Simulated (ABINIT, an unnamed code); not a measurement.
# A GW chain in ABINIT: CsTlF3 (Fm-3m)

Aim: the G0W0 gap of CsTlF3 (Fm-3m) on LDA, step by step.

Calculated with ABINIT 10.8.3; LDA and many-body steps on it, plane waves.

Report form: the programs' logs are mostly left out.

## Step 1: The structure

The structure is cubic, space group Fm-3m (No. 225). The conventional cell has a = 9.560 Å, b = 9.560 Å, c = 9.560 Å, α = 90.00°, β = 90.00°, γ = 90.00°. Cs has 12 F at 3.39 Å nearest. Nearest to Tl lie 6 F at 2.60 Å. Tl has 6 F at 2.18 Å nearest. Nearest to F lie 2 Tl at 2.18 to 2.60 Å and 4 Cs at 3.39 Å. Farther neighbours and most contacts between anions are not listed.

Coordinates:

```cif
data_structure
_symmetry_space_group_name_H-M 'P 1'
_symmetry_Int_Tables_number 1
_cell_length_a 6.7599
_cell_length_b 6.7599
_cell_length_c 6.7599
_cell_angle_alpha 60.000
_cell_angle_beta 60.000
_cell_angle_gamma 60.000
_cell_volume 218.43
loop_
_atom_site_label
_atom_site_type_symbol
_atom_site_fract_x
_atom_site_fract_y
_atom_site_fract_z
_atom_site_occupancy
Cs1 Cs 0.75000 0.75000 0.75000 1
Cs2 Cs 0.25000 0.25000 0.25000 1
Tl3 Tl 0.50000 0.50000 0.50000 1
Tl4 Tl 0.00000 0.00000 0.00000 1
F5 F 0.77234 0.22766 0.22766 1
F6 F 0.22766 0.22766 0.77234 1
F7 F 0.22766 0.77234 0.77234 1
F8 F 0.22766 0.77234 0.22766 1
F9 F 0.77234 0.22766 0.77234 1
F10 F 0.77234 0.77234 0.22766 1
```

The cell and positions are those that the Materials Project relaxed with its own functionals (PBE, PBE+U or r2SCAN), kept fixed. Spin-orbit coupling is left out unless a step names it.

## Step 2: Ground state

This step: ABINIT 10.8.3; DFT, LDA, plane waves, norm-conserving pseudopotentials.

The ground-state density comes first.

run.abi

```
acell 3*1.0 Angstrom
rprim 
  -0.000000000000 4.779973250000 4.779973250000
  4.779973250000 -0.000000000000 4.779973250000
  4.779973250000 4.779973250000 0.000000000000
ntypat 3
znucl 55 81 9
natom 10
typat 1 1 2 2 3 3 3 3 3 3
xred 
  0.750000000000 0.750000000000 0.750000000000
  0.250000000000 0.250000000000 0.250000000000
  0.500000000000 0.500000000000 0.500000000000
  0.000000000000 0.000000000000 0.000000000000
  0.772340010000 0.227659990000 0.227659990000
  0.227659990000 0.227659990000 0.772340010000
  0.227659990000 0.772340010000 0.772340010000
  0.227659990000 0.772340010000 0.227659990000
  0.772340010000 0.227659990000 0.772340010000
  0.772340010000 0.772340010000 0.227659990000
pp_dirpath "pseudos"
pseudos "Cs.upf, Tl.upf, F.upf"
ecut 36
ngkpt 4 4 4
nshiftk 1
shiftk 0 0 0
kptopt 1
chksymbreak 0
nband 60
occopt 1
tolvrs 1e-08
nstep 60
prtwf 0
optforces 0
optstress 0
indata_prefix "in"
outdata_prefix "out"
tmpdata_prefix "tmp"
```

Started as:

```bash
$ OMP_NUM_THREADS=1 mpirun -n 4 abinit run.abi > log
```

Elapsed: 2.5 min, on 4 MPI ranks of Intel Xeon Platinum 8488C (Sapphire Rapids), shared host; peak memory 0.75 GiB; 10 min of CPU time.

This step gave:

| Quantity | Value |
| --- | --- |
| total energy | -15722.7317 eV |
| gap | 2.044 eV |
| k of the valence top | 0.5, 0.5, 0 |
| k of the conduction bottom | 0.5, 0, 0 |
| least direct gap | 2.579 eV |

The gap is indirect, with the least direct gap 0.53 eV higher.

## Step 3: Bands along the symmetry lines

The cheap functional maps the bands first; the places of the edges decide which points the dearer methods must see.

Edit run.abi of step 2 so:

```diff
@@ -23,14 +23,34 @@
 ecut 36
-ngkpt 4 4 4
-nshiftk 1
-shiftk 0 0 0
-kptopt 1
-chksymbreak 0
-nband 60
-occopt 1
-tolvrs 1e-08
-nstep 60
+iscf -2
+irdden 1
+kptopt 0
+nkpt 20
+kpt 
+  0.00000000 0.00000000 0.00000000
+  0.16666667 0.00000000 0.16666667
+  0.33333333 0.00000000 0.33333333
+  0.50000000 0.00000000 0.50000000
+  0.54166667 0.08333333 0.54166667
+  0.58333333 0.16666667 0.58333333
+  0.62500000 0.25000000 0.62500000
+  0.37500000 0.37500000 0.75000000
+  0.25000000 0.25000000 0.50000000
+  0.12500000 0.12500000 0.25000000
+  0.00000000 0.00000000 0.00000000
+  0.16666667 0.16666667 0.16666667
+  0.33333333 0.33333333 0.33333333
+  0.50000000 0.50000000 0.50000000
+  0.50000000 0.41666667 0.58333333
+  0.50000000 0.33333333 0.66666667
+  0.50000000 0.25000000 0.75000000
+  0.50000000 0.16666667 0.66666667
+  0.50000000 0.08333333 0.58333333
+  0.50000000 0.00000000 0.50000000
+istwfk *1
+nband 58
+nbdbuf 2
+tolwfr 1e-08
+nstep 40
 prtwf 0
-optforces 0
-optstress 0
+prtvol 0
 indata_prefix "in"
```

Elapsed: 3 min, on 4 MPI ranks; peak memory 0.73 GiB.

This step gave:

```
gap                        : 2.044 eV
k of the valence top       : 0.5, 0, 0.5
k of the conduction bottom : 0.5, 0.5, 0.5
least direct gap           : 2.579 eV
```

The gap is 2.044 eV, as in the run before at this level.

The electronic bands at the labelled points (eV, zero at the top of the highest filled band):

```csv
point,band 48,band 49,band 50,band 51,band 52,band 53,band 54,band 55
Γ,-2.28,-2.28,-1.86,-1.86,3.29,4.64,4.64,4.64
X,-2.41,-2.29,-1.86,0.00,2.77,4.70,5.66,5.66
U,-2.39,-2.34,-2.04,-0.09,2.51,4.91,5.57,5.73
jump to K,-2.39,-2.34,-2.04,-0.09,2.51,4.91,5.57,5.73
Γ,-2.28,-2.28,-1.86,-1.86,3.29,4.64,4.64,4.64
L,-2.36,-2.21,-2.21,-0.69,2.04,5.57,5.57,5.98
W,-2.36,-2.36,-2.15,-0.05,2.53,5.12,5.12,5.89
X,-2.41,-2.29,-1.86,0.00,2.77,4.70,5.66,5.66
```

## Step 4: Empty states on the mesh, 2×2×2 mesh, 479 bands

The sums over transitions need many empty states on a uniform mesh; this step solves for them.

run.abi

```
acell 3*1.0 Angstrom
rprim 
  -0.000000000000 4.779973250000 4.779973250000
  4.779973250000 -0.000000000000 4.779973250000
  4.779973250000 4.779973250000 0.000000000000
ntypat 3
znucl 55 81 9
natom 10
typat 1 1 2 2 3 3 3 3 3 3
xred 
  0.750000000000 0.750000000000 0.750000000000
  0.250000000000 0.250000000000 0.250000000000
  0.500000000000 0.500000000000 0.500000000000
  0.000000000000 0.000000000000 0.000000000000
  0.772340010000 0.227659990000 0.227659990000
  0.227659990000 0.227659990000 0.772340010000
  0.227659990000 0.772340010000 0.772340010000
  0.227659990000 0.772340010000 0.227659990000
  0.772340010000 0.227659990000 0.772340010000
  0.772340010000 0.772340010000 0.227659990000
pp_dirpath "pseudos"
pseudos "Cs.upf, Tl.upf, F.upf"
ecut 36
ngkpt 2 2 2
nshiftk 1
shiftk 0 0 0
kptopt 1
chksymbreak 0
iscf -2
irdden 1
istwfk *1
nband 479
nbdbuf 42
tolwfr 1e-09
nstep 60
prtvol 0
indata_prefix "in"
outdata_prefix "out"
tmpdata_prefix "tmp"
```

Started as:

```bash
$ OMP_NUM_THREADS=1 mpirun -n 3 abinit run.abi > log
```

Wall time 13 min (3 MPI ranks); peak memory 0.9 GiB; 38 min of CPU time.

This step gave:

| Property | Result |
| --- | --- |
| gap | 2.044 eV |
| k of the valence top | 0.5, 0.5, 0 |
| k of the conduction bottom | 0.5, 0, 0 |
| least direct gap | 2.735 eV |
| k points computed | 3 |
| lowest point of the top converged band, above the valence top | 77.8167 eV |

On this mesh the gap is 2.044 eV.

## Step 5: Screening, 2×2×2 mesh, 437 bands, screening to 217.7 eV

The RPA dielectric matrix is built and inverted for each q.

This step: RPA screening on LDA, plane waves, norm-conserving pseudopotentials.

Edit run.abi of step 4 so:

```diff
@@ -28,10 +28,11 @@
 chksymbreak 0
-iscf -2
-irdden 1
 istwfk *1
-nband 479
-nbdbuf 42
-tolwfr 1e-09
-nstep 60
-prtvol 0
+occopt 1
+irdwfk 1
+optdriver 3
+nband 437
+ecuteps 8
+inclvkb 2
+awtr 1
+symchi 1
 indata_prefix "in"
```

Started as:

```bash
$ OMP_NUM_THREADS=1 mpirun -n 4 abinit run.abi > log
```

Wall time 17 min (4 MPI ranks); peak memory 6.7 GiB.

This step gave:

```yaml
eps_infinity_with_local_fields_on_this_mesh_along_the_program_s_q_direction: 3.340
the_same_without_local_fields: 3.824
plasma_frequency: 25.37 eV
plane_waves_in_the_screening_matrix: 1639
```

Local fields lower ε∞ by 13 %. On a Γ-centred mesh this coarse the value itself is usually too large, while a short band sum pulls it down.

## Step 6: Self-energy, 2×2×2 mesh, 437 bands, screening to 217.7 eV

The self-energy is evaluated for the states that the input lists, and the levels follow from it, in one-shot runs by the linearised quasiparticle equation.

This step: G0W0 on LDA, plane waves, norm-conserving pseudopotentials.

Edit run.abi of step 5 so:

```diff
@@ -31,8 +31,19 @@
 irdwfk 1
-optdriver 3
+optdriver 4
 nband 437
+gwcalctyp 0
+ecutsigx 36
+symsigma 1
+nkptgw 3
+kptgw 
+  0.5000000000 0.5000000000 0.0000000000
+  0.5000000000 0.0000000000 0.0000000000
+  0.0000000000 0.0000000000 0.0000000000
+bdgw 
+  50 53
+  49 54
+  50 55
 ecuteps 8
-inclvkb 2
-awtr 1
-symchi 1
+irdscr 1
+ppmodel 1
 indata_prefix "in"
```

It took 14 min on 4 MPI ranks; peak memory 6.7 GiB.

This step gave:

| Property | Result |
| --- | --- |
| G0W0 gap on the points computed | 4.148 eV |
| starting gap on the mesh | 2.044 eV |
| k of the valence top | 0.5, 0.5, 0 |
| k of the conduction bottom | 0.5, 0, 0 |
| Z at the valence top | 0.799 |
| Z at the conduction bottom | 0.825 |
| least direct G0W0 gap on the computed points | 4.938 eV |

The gap on the mesh goes from 2.04 eV to 4.15 eV, a correction of +2.10 eV.

Limits: finite bands, cutoff and mesh; no spin-orbit coupling; coarse k mesh. v1 is the top filled band, c1 the lowest empty one. The levels before and after the correction (eV, zero at the valence-band top of each column):

```csv
,conduction bottom,valence top
Kohn-Sham,2.04,0.00
G0W0,4.15,0.00
```

```csv
,level,energy (eV)
Kohn-Sham,(0.5 0.5 0) v2,-1.857
Kohn-Sham,(0.5 0.5 0) v1,0.000
Kohn-Sham,(0.5 0.5 0) c1,2.768
Kohn-Sham,(0.5 0.5 0) c2,4.695
Kohn-Sham,(0.5 0 0) v3-v2,-2.210
Kohn-Sham,(0.5 0 0) v1,-0.691
Kohn-Sham,(0.5 0 0) c1,2.044
Kohn-Sham,(0.5 0 0) c2-c3,5.572
G0W0,(0.5 0.5 0) v2,-2.111
G0W0,(0.5 0.5 0) v1,0.000
G0W0,(0.5 0.5 0) c1,5.014
G0W0,(0.5 0.5 0) c2,6.481
G0W0,(0.5 0 0) v3-v2,-2.651
G0W0,(0.5 0 0) v1,-0.790
G0W0,(0.5 0 0) c1,4.148
G0W0,(0.5 0 0) c2-c3,7.419
```

## Step 7: Where the time went

Times are wall times on the hardware named with each run, good to a factor of about two.

```csv
step,time,share,memory (GiB)
ground state,2.5 min,5 %,0.75
bands along the symmetry lines,3 min,6 %,0.73
empty states on the mesh,13 min,26 %,0.9
screening,17 min,34 %,6.7
self-energy,14 min,28 %,6.7
```

## Step 8: Summary of results

- LDA gap: 2.04 eV, indirect
- G0W0 gap on the mesh: 4.15 eV
- GW settings: 2×2×2 mesh, 437 bands, screening to 217.7 eV, Godby-Needs plasmon pole
- known limits: not at the basis limit; no spin-orbit coupling; coarse k mesh

G0W0 moves the gap on the mesh from 2.04 eV to 4.15 eV (+2.10 eV), with Z of 0.80 and 0.82 at the edges. Local fields lower the RPA ε∞ on this mesh from 3.82 to 3.34; a Γ-centred mesh this coarse tends to raise both, most where the direct gap is narrow, while a short band sum lowers them. Bands and cutoff are finite, so the gap is not at the basis limit. The miss can reach some tenths of an eV and take either sign; the mesh is an error of its own. The 2×2×2 mesh is coarse for this cell, which bears on the long-range parts of exchange and screening. Where an edge is built on 6p states of lead, bismuth or thallium, scalar-relativistic gaps usually stand too wide, by a few tenths to over one eV. The many-body steps are scalar-relativistic: spin-orbit coupling is not in them.

[Paths, hosts, dates, memory and timing lines, banners, echoed tables and standing remarks are left out of the program output.]

[Logs are printed without paths, hosts, clocks, repeated set-up lines and the standing remarks that a program may print on its own settings, such as how far it seeks lower states.]

[Runs of the session that timed out or met a known fault of the program may be left out.]

[Hosts, paths, dates, database ids (printed as entryN), source tags and the programs' standing remarks are cut or masked in the printed files.]

[G0W0 gaps are taken among the corrected bands and points alone; a level outside them can change the order at an edge.]

[Where the unnamed code stands beside ABINIT at settings called matched, ABINIT's density can come from a denser mesh and the files from another edition; pairs whose starting gaps differed by over 0.03 eV were left out, so agreement reads better than it is.]
